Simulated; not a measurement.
# Al_C-Si_C in C (Fd-3m), charge +1, part 2 of 2

Aim: the structure, spin and electronic states of Al_C-Si_C in C (Fd-3m) with charge +1. The model is a cell of 128 host atoms with 2 C taken out and 1 Al and 1 Si put in.

Plane-wave PAW DFT, PBEsol; relaxation and single points of a defect supercell at fixed charge in a uniform background.

So far: Set-up; Geometry, PBEsol.

### Step 3. Levels and charges at this geometry

Level of this step: plane-wave PAW DFT, PBEsol; single point of a charged defect supercell on the structure relaxed with PBEsol; PAW set soft_1.

Defect states can disperse in a cell of this size, so the energy is taken again at a 2×2×2 shifted mesh, on the relaxed structure. This run also reports how far each state near the gap is spread.

The sampling is now a 2×2×2 shifted mesh.

The input, qp1.point/input.yaml:

```yaml
crystal:
  checkpoint: "../qp1.relax.run"
  host: checkpoint
total_charge: 1
basis:
  ecutwfc: 420
  xc_grid: 2
hamiltonian:
  xc: pbesol
  pseudopotentials: { kind: paw, paw: { folder: soft_1 }, xc_functional: pbe }
kpoints:
  mp_grid: { grid: [2, 2, 2], shift: [0.5, 0.5, 0.5] }
scf:
  occupations: { method: fermi_dirac, width: 0.01 }
  max_iter: 60
output:
  forces: true
  eigenvalues: true
  charged_corrections:
    epsilon: 5.87
    static_epsilon: 5.87
    defect_position: [0.40625, 0.53125, 0.53125]
  eigenstates: { localisation: true }
  populations: true
  band_densities: [{ bands: [v1, v1] }, { bands: [c1, c1] }]
  write_density: true
  write_potential: true
  volumetric_format: npy
checkpoint:
  read: "../qp1.relax.run"
  write: "../qp1.point.run"
  compress: false
  write_wavefunctions: false
  write_every: 100000
```

The run is started by

```console
$ dft run input.yaml --threads 4 --pin off --max-ram 7536MiB --backend cpu --events-out ev --progress --plain --runs-dir out
```

Numbers of over 12 decimals in the logs are rounded to 6 here.

What it wrote:

```text
[...]
crystal.checkpoint: the structure is that of <dir>, a `relax` run, at its step 12: its result, under pbesol at a charge of 1 e; 128 atoms read, 0 with a starting moment; crystal.structure_sha256 for this input is
[...]
Crystal: 128 atoms, lattice volume = 718.100 Å³
Basis set: ecut = 420 eV, 14163 PW (Γ), exchange–correlation on 144×144×144 points (8 copies of the dense FFT grid, shifted against one another)
Bands: 383, of which v1, the nominal top of the filled ones, is band 255 counted from 1 (254 counted from 0)
Symmetry: 1 space group operations
[...]
k-points: 4 of 8 (time reversal used)
[...]
iter 1 solved again at ethr=4.83e-6 eV; its pass at ethr=3.10e-3 eV (dr2=2.47e-2 eV) is discarded
[...]
SCF iter   6: F=-32228.518560 eV  HF=-32228.518560 eV  |F-HF|=9.50e-9  |Δ(HF+E_count)|=   1.51e-8  Δρ=1.97e-6  dr2=2.13e-8  ethr=1.96e-11  ⟨swp⟩=13.8  Hψ=9577  notcnv=0
SCF 1 converged in 6 iterations: F = -32228.518560 eV  dr2 = 2.13e-8
[...]
SCF converged after 6 iterations
Free energy (F): -32228.518560 eV
[...]
Internal energy: -32228.518560 eV  (E = F + TS)
E sigma→0 (E₀):  -32228.518560 eV
Fermi energy:    15.207052 eV
[...]
--- Forces (eV/Å), atoms counted from 1 ---
  atom   1  C      0.03576022     0.03405574     0.03421136
  atom   2  C     -0.03723309    -0.03316690    -0.03295591
  [... 43 atoms left out ...]
  atom  46  C     -0.03670518    -0.01679219    -0.04070605
  [... 5 atoms left out ...]
  atom  52  C     -0.03644842    -0.04087155    -0.01682281
  atom  53  C      0.01131422     0.10968834     0.10831218
  atom  54  Si    -0.11883802     0.08627628     0.08260876
  atom  55  C      0.07776059    -0.08135611    -0.00490246
  [... 5 atoms left out ...]
  atom  61  C      0.07727958    -0.00285239    -0.08195377
  [... 16 atoms left out ...]
  atom  78  C      0.07087450    -0.01486264    -0.04039541
  [... 5 atoms left out ...]
  atom  84  C      0.06375763    -0.06376355    -0.01172230
  atom  85  Al    -0.00271423     0.05348219     0.02413435
  atom  86  C      0.09603868    -0.18022077    -0.18411294
  [... 42 atoms left out ...]
  max |Σ_I F_I| component: 8.04e-5 eV/Å
--- Charged-cell corrections in eV (Makov–Payne, q = +1.000 e, ε = 5.870) ---
[...]
E_corr1          = +0.395605  (monopole, q²α_M/2εL)
[...]
--- Band table (eV) ---
[...]
[... further k-points left out ...]
--- Löwdin populations: 128 sites ---
  site symbol       q [e]
     0      C      3.9824
     1      C      3.9823
  [... 43 atoms left out ...]
    45      C      3.9727
  [... 5 atoms left out ...]
    51      C      3.9727
    52      C      4.2477
    53     Si      2.9418
    54      C      4.2476
  [... 5 atoms left out ...]
    60      C      4.2476
  [... 16 atoms left out ...]
    77      C      4.2955
  [... 5 atoms left out ...]
    83      C      4.2958
    84     Al      1.7948
    85      C      4.2992
  [... 42 atoms left out ...]
  spilling = 0.003534 (of n_electrons = 510.000000)
--- Band densities, each state counted as filled ---
  window                                       electrons  max residual (eV)  cut levels
  bands: [v1, v1]                               2.000000             3.3e-9           0
  bands: [c1, c1]                               2.000000             3.0e-4           0
```

It took 97 s on 4 threads of Arm Neoverse V2, shared host; peak memory 4.8 GiB.

Reading the cycles: dr2 is the Hartree energy of the density residual (eV), the measure of convergence; HF is the Harris–Foulkes estimate of the energy, which meets the free energy F at convergence.

Under PBEsol at a 2×2×2 shifted mesh the largest force component on this structure is 0.18 eV/Å, so it isn't at rest in these settings.

From eigenstates.tsv, first k-point; energies on the run's zero. The participation number counts the atoms that a state is spread over, of 128; bands count from 0.

| spin | band | energy (eV) | occupation | participation | largest share on | share |
| --- | --- | --- | --- | --- | --- | --- |
| both | 249 | 12.459 | 2.00 | 113.0 | C86 | 0.02 |
| both | 250 | 12.756 | 2.00 | 86.9 | C86 | 0.05 |
| both | 251 | 12.984 | 2.00 | 69.1 | C78 | 0.05 |
| both | 252 | 13.297 | 2.00 | 97.6 | C53 | 0.03 |
| both | 253 | 13.536 | 2.00 | 58.1 | C86 | 0.07 |
| both | 254 | 13.858 | 2.00 | 46.0 | C78 | 0.06 |
| both | 255 | 16.982 | 0.00 | 9.5 | Si54 | 0.28 |
| both | 256 | 17.839 | 0.00 | 59.7 | Al85 | 0.05 |
| both | 257 | 17.875 | 0.00 | 51.4 | C109 | 0.05 |
| both | 258 | 17.932 | 0.00 | 58.6 | C109 | 0.05 |
| both | 259 | 18.055 | 0.00 | 67.2 | C117 | 0.05 |

Under PBEsol at the first k-point of a 2×2×2 shifted mesh, the highest filled state is spread over 46 of 128 atoms, and the lowest empty one, 3.12 eV above it, is spread over 9 of 128 atoms.

Valence electrons by atom (Löwdin), nearest atoms first, with the excess over far atoms of the same element, which can also hold differences between inequivalent host sites (the log counts sites from 0):

| atom | distance from the centre (Å) | electrons | excess |
| --- | --- | --- | --- |
| Si54 | 0.45 | 2.942 | - |
| Al85 | 1.76 | 1.795 | - |
| C55 | 2.03 | 4.248 | 0.266 |
| C61 | 2.03 | 4.248 | 0.266 |
| C53 | 2.04 | 4.248 | 0.267 |
| C78 | 2.05 | 4.296 | 0.314 |
| C84 | 2.05 | 4.296 | 0.315 |
| C86 | 2.07 | 4.299 | 0.318 |

Smooth density of the highest filled band in the ac plane at fractional y = 0.531, through the centre, with atoms of C and Si within 0.45 Å of it.

Ten steps, logarithmic in the rise over the least value, from '0' (0.00 Å⁻³) to '9' (0.10 Å⁻³), each cell a mean:
```
6420036752103543220134211135
6630015764101455200024420024
5641122466301245520013431002
3542245555412456541012442001
3432246664222567631023432113
4432147753222466530123331012
4210159985102453210023210013
4420147997411245420023310002
3431124787523455543112331001
4442145555423688744213443113
6542157875322579953324542224
6641238987421257862445542234
5531256887523445552244432134
4320146655324677531123211013
3420014554113689852012310001
2331012355301489963111220001
3321025554222346751232210013
4320125665312455533443210013
5310135554203554444334410024
5420024543103675222225531013
3430002454201467620014652001
2331012344311257741003552111
3321124553211445531012332233
3210124544212355531122222234
```
Columns run along a (10.1 Å), rows up along c (10.1 Å). Atoms in or near the plane, at fractional coordinates: C at (0.00, 0.00), C at (0.06, 0.06), C at (0.00, 0.25), C at (0.06, 0.31), C at (0.00, 0.50), C at (0.06, 0.56), C at (0.00, 0.75), C at (0.06, 0.81), C at (0.25, 0.00), C at (0.31, 0.06), C at (0.25, 0.25), C at (0.31, 0.31), C at (0.25, 0.49), Si at (0.35, 0.55) and more.

Smooth density of the lowest empty band in the ac plane at fractional y = 0.531, through the centre, with atoms of C and Si within 0.45 Å of it.

Ten steps, logarithmic in the rise over the least value, from '_' (0.00 Å⁻³) to '@' (0.37 Å⁻³), each cell a mean:
```
--..______________________________________________..--==
::::..______________________________________________..::
::::::::..____________________________________________..
..::==++--::__....__________....________________________
____==++==--....::..________......______________________
____..--::..::--::..______......________________________
__________::==++--________::::__________....____________
________..--==++--..--::__::--....::..____..____________
________..--====----****==::====..--==--..__________....
::..----..--====----**%%##====##++--++++--..::....::::::
::::==++--::====--==**@@@@##==**##====****::--==::::----
--::--++==::==++----**@@@@@@**--****--++**----==--::--==
::....::----::==--::**%%@@%%**----++==::==::====--..::::
________....__..::..--******==::--====::____..::::..____
______________..::..__::--::--++**++==::__....__________
________________....______::++####**--..__..::::________
__________________________::==++**==..::::__..::..______
__________________________..::....::==****::____________
____________________________..__..--++****==--::..______
____________________________..____::--====::====::..____
____________________________....____..::::..--==--..____
______________________________....__________--==--..____
____________________________________________..::::::::..
..______________________________________....____..::==--
```
Columns run along a (10.1 Å), rows up along c (10.1 Å). Atoms in or near the plane, at fractional coordinates: C at (0.00, 0.00), C at (0.06, 0.06), C at (0.00, 0.25), C at (0.06, 0.31), C at (0.00, 0.50), C at (0.06, 0.56), C at (0.00, 0.75), C at (0.06, 0.81), C at (0.25, 0.00), C at (0.31, 0.06), C at (0.25, 0.25), C at (0.31, 0.31), C at (0.25, 0.49), Si at (0.35, 0.55) and more.

Valence density in the ac plane at fractional y = 0.531, through the centre, with atoms of C and Si within 0.45 Å of it. It is the smooth field of the valence electrons, not physical close to the nuclei.

Values in e/Å³, 13 rows by 16 columns, each cell a mean:
```
1.6 0.7 0.4 1.0 1.6 0.7 0.4 1.1 1.6 0.7 0.4 1.1 1.6 0.7 0.4 1.1
1.4 1.2 0.4 0.5 1.5 1.3 0.5 0.5 1.4 1.2 0.4 0.5 1.4 1.2 0.4 0.4
1.5 1.6 1.4 1.3 1.6 1.6 1.4 1.4 1.7 1.6 1.4 1.3 1.6 1.6 1.4 1.2
1.6 0.8 0.6 1.2 1.6 0.8 0.6 1.3 1.7 0.8 0.6 1.3 1.6 0.8 0.6 1.3
1.4 1.0 0.3 0.3 0.8 0.7 0.3 0.5 1.4 1.1 0.3 0.5 1.4 1.0 0.3 0.5
1.5 1.6 1.1 0.8 0.7 0.3 0.3 0.4 1.0 1.5 1.1 1.1 1.5 1.6 1.2 1.0
1.6 1.0 1.0 1.5 1.5 0.7 0.3 0.4 0.4 0.6 0.8 1.4 1.7 1.0 0.9 1.5
1.5 0.8 0.3 0.7 1.5 0.8 0.3 0.4 0.7 0.4 0.2 0.6 1.3 0.8 0.2 0.6
1.4 1.5 0.9 0.7 1.5 1.5 0.8 0.7 1.3 1.4 0.7 0.7 1.3 1.5 0.9 0.7
1.6 1.2 1.3 1.6 1.7 1.3 1.3 1.6 1.7 1.2 1.1 1.5 1.5 1.2 1.2 1.6
1.6 0.7 0.3 0.9 1.6 0.7 0.3 1.0 1.6 0.7 0.3 0.9 1.7 0.7 0.3 0.8
1.4 1.4 0.6 0.6 1.4 1.4 0.6 0.6 1.4 1.4 0.6 0.5 1.4 1.4 0.6 0.5
1.6 1.4 1.4 1.5 1.7 1.5 1.4 1.5 1.7 1.5 1.4 1.5 1.6 1.5 1.4 1.5
```
Columns run along a (10.1 Å), rows up along c (10.1 Å). Atoms in or near the plane, at fractional coordinates: C at (0.00, 0.00), C at (0.06, 0.06), C at (0.00, 0.25), C at (0.06, 0.31), C at (0.00, 0.50), C at (0.06, 0.56), C at (0.00, 0.75), C at (0.06, 0.81), C at (0.25, 0.00), C at (0.31, 0.06), C at (0.25, 0.25), C at (0.31, 0.31), C at (0.25, 0.49), Si at (0.35, 0.55) and more.

From the caveats of place-levels on the PBEsol run of this state at a 2×2×2 shifted mesh, each cut to its opening words:

- charge +1: it parts from the run at its places by a charge that spreads by about 1.5 Å along one vector (1.4 Å or more is wide), by its potential at epsilon 5.87, taken [...]
- charge +1: the far atoms show a dipole or second moment of the defect's charge, for which the correction takes or leaves out 0.091 eV: further moments aren't read, and [...]

### Step 4. Results

```json
{"charge": "+1", "total moment": "none, the run has no spin polarisation", "energy gained in the first finished relaxation of this state as set up": "26.22 eV, from the randomly displaced start", "largest displacement from the ideal sites": "0.99 Å", "atoms nearest to the centre": "Si 0.45, Al 1.76, C 2.03, C 2.03, C 2.04, C 2.05, C 2.05, C 2.07 Å", "highest filled state at the first k-point": "spread over 46 of 128 atoms", "lowest empty state at the first k-point": "3.12 eV above it, spread over 9 of 128 atoms"}
```

In words: At charge +1 the cell relaxes by 26.22 eV from its start (a figure that depends in part on that start) in its first finished relaxation; after the last one (PBEsol) atoms stand up to 0.99 Å from the ideal sites; at the first k-point the highest filled state is spread over 46 of 128 atoms and the lowest empty one lies 3.12 eV above it. place-levels (PBEsol) holds charge +1 at 0 μB, and puts (+1/0) at 2.20 eV above the valence top, with a gap of 4.02 eV. The energy fell by 26.221 eV from the randomly displaced start; against the sites as typed, Al85 ends farthest off, by 0.99 Å, once the mean shift is taken out. Against a neutral run at the same places, place-levels reads the difference in charge as wide (1.53 Å where it is widest against the cell, wide from 1.42 Å); the carrier so read can be that of either run. What this leaves open: PBEsol makes the gap too small and tends to spread out bound carriers; force components of up to 0.18 eV/Å remain in a run at the final settings.

[Logs are printed without paths, hosts, clocks, repeated set-up lines and the standing remarks that a program may print on its own settings, such as how far it seeks lower states.]

[Hosts, paths, dates, database ids (printed as entryN), source tags and the programs' standing remarks are cut or masked in the printed files.]

[A defect's name tells the site on which it was built; relaxed atoms can leave that site.]

[For some hosts the program warned that the k-mesh of the response run may be too coarse for force constants and the static dielectric constant; such warnings are not shown here.]
